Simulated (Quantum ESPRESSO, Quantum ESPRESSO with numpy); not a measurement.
## SrO: electron mobility, acoustic against temperature, fitted and tested on a withheld row

The database entry behind the starting cell differs from later determinations by our own check (about 0.5 % short), so it need not match the best structure at ambient conditions.

System: SrO, 1 Sr and 1 O in the cell, space group Fm-3m. Cell as run: a = 3.629, b = 3.629, c = 3.629 Å, angles 60.0, 60.0, 60.0°, 2 atoms. From the study “SrO: polar coupling, polarons and model mobilities”.

Method: DFT PBE, scalar-relativistic, plane waves, PseudoDojo norm-conserving pseudopotentials, table sr-pbe-0.4.1-standard (Quantum ESPRESSO 7.5). Settings shared by all rows: cutoff 84 Ry, fixed occupations. The continuum model cannot tell whether a carrier traps itself on a few atoms, as holes do in many halides and oxides. Two models stand side by side: the polaron model dresses the carrier and counts polar modes alone, while the relaxation-time model keeps the bare mass and adds acoustic and impurity scattering, so their mobilities need not agree. Hellwarth's formula also reads low where kT is well under the phonon energy, by about 3kT/2ħω. These are closed-form models on parabolic, isotropic bands, good for trends.

Models at n = N_ionised = 1e16 cm^-3; no intervalley or optical deformation scattering.

The table, with one value held back:

```csv
temperature (K),"electron mobility, acoustic (cm²/Vs)"
100,8950
150,4870
200,3160
300,1720
400,1120
500,800
700,?
```

Fit the rows given and predict the electron mobility, acoustic at temperature = 700 K.

**Law.** Phonon-limited mobilities often follow a power of the temperature over a limited range, a straight line of ln μ against ln T. Only rows from 200 K up are used. In symbols, ln μ = c0 + c1 ln T, with electron mobility, acoustic in cm²/Vs.

**Fit.** Least squares on 4 rows: the means are 5.80205 for ln T and 7.30352 for ln μ; the sums about the means are Sxx = 0.469506 and Sxy = -0.703462. So c1 = Sxy/Sxx = -1.4983 and c0 = 7.30352 − c1 × 5.80205 = 15.997.

```csv
temperature (K),ln T,ln μ,computed,fit,computed − fit
200,5.2983,8.0583,3160,3160.7,-0.7
300,5.7038,7.4501,1720,1721.6,-1.6
400,5.9915,7.0211,1120,1118.7,1.3
500,6.2146,6.6846,800,800.8,-0.8
```

The exponent is c1 = -1.5, so μ goes as T^-1.5 over this range. This recovers the T^(−3/2) law that the deformation-potential formula has built in.

**Prediction.** At temperature = 700 K, ln T = 6.5511, the fit gives ln μ = 6.1815, so the law predicts 483.7 cm²/Vs. The computed value is 483 cm²/Vs, within one unit of its last digit of the prediction. The row lies beyond the fitted rows, so this is an extrapolation.

Wall times in the study that this comes from, which may hold more runs than are used here (PBE, SrO, 2 atoms, cutoff 84 Ry), on shared hosts:

| program | run | k-mesh | dense mesh | hardware | runs | wall time |
| --- | --- | --- | --- | --- | --- | --- |
| Quantum ESPRESSO's pw.x | SCF | 6×6×6 | – | 4 MPI ranks of Intel Xeon 6975P-C (Granite Rapids) | 7 | 2.5 to 4.2 s each |
| Quantum ESPRESSO's pw.x | SCF | 8×8×8 | – | 4 MPI ranks of Intel Xeon 6975P-C (Granite Rapids) | 1 | 4.8 s |
| Quantum ESPRESSO's pw.x | states at fixed density | 22×22×22 | 22×22×22 | 4 MPI ranks of Intel Xeon 6975P-C (Granite Rapids) | 1 | 22 s |
| Quantum ESPRESSO's pw.x | bands at fixed density | – | – | 4 MPI ranks of Intel Xeon 6975P-C (Granite Rapids) | 7 | 1.3 to 16 s each |
| Quantum ESPRESSO's ph.x | phonons by linear response | 8×8×8 | – | 4 MPI ranks of Intel Xeon 6975P-C (Granite Rapids) | 1 | 59 s |
| Quantum ESPRESSO's dynmat.x | zone-centre modes, IR and Raman | 8×8×8 | – | 1 thread of Intel Xeon 6975P-C (Granite Rapids) | 2 | 0.61 s each |

Each time is that of one step. Some steps read the files of earlier runs, which need not all be listed here.

[Launcher and loader lines and one remark on files are left out of these logs.]

[Logs are printed without paths, hosts, clocks, repeated set-up lines and the standing remarks that a program may print on its own settings, such as how far it seeks lower states.]

[Hosts, paths, dates, database ids (printed as entryN), source tags and the programs' standing remarks are cut or masked in the printed files.]
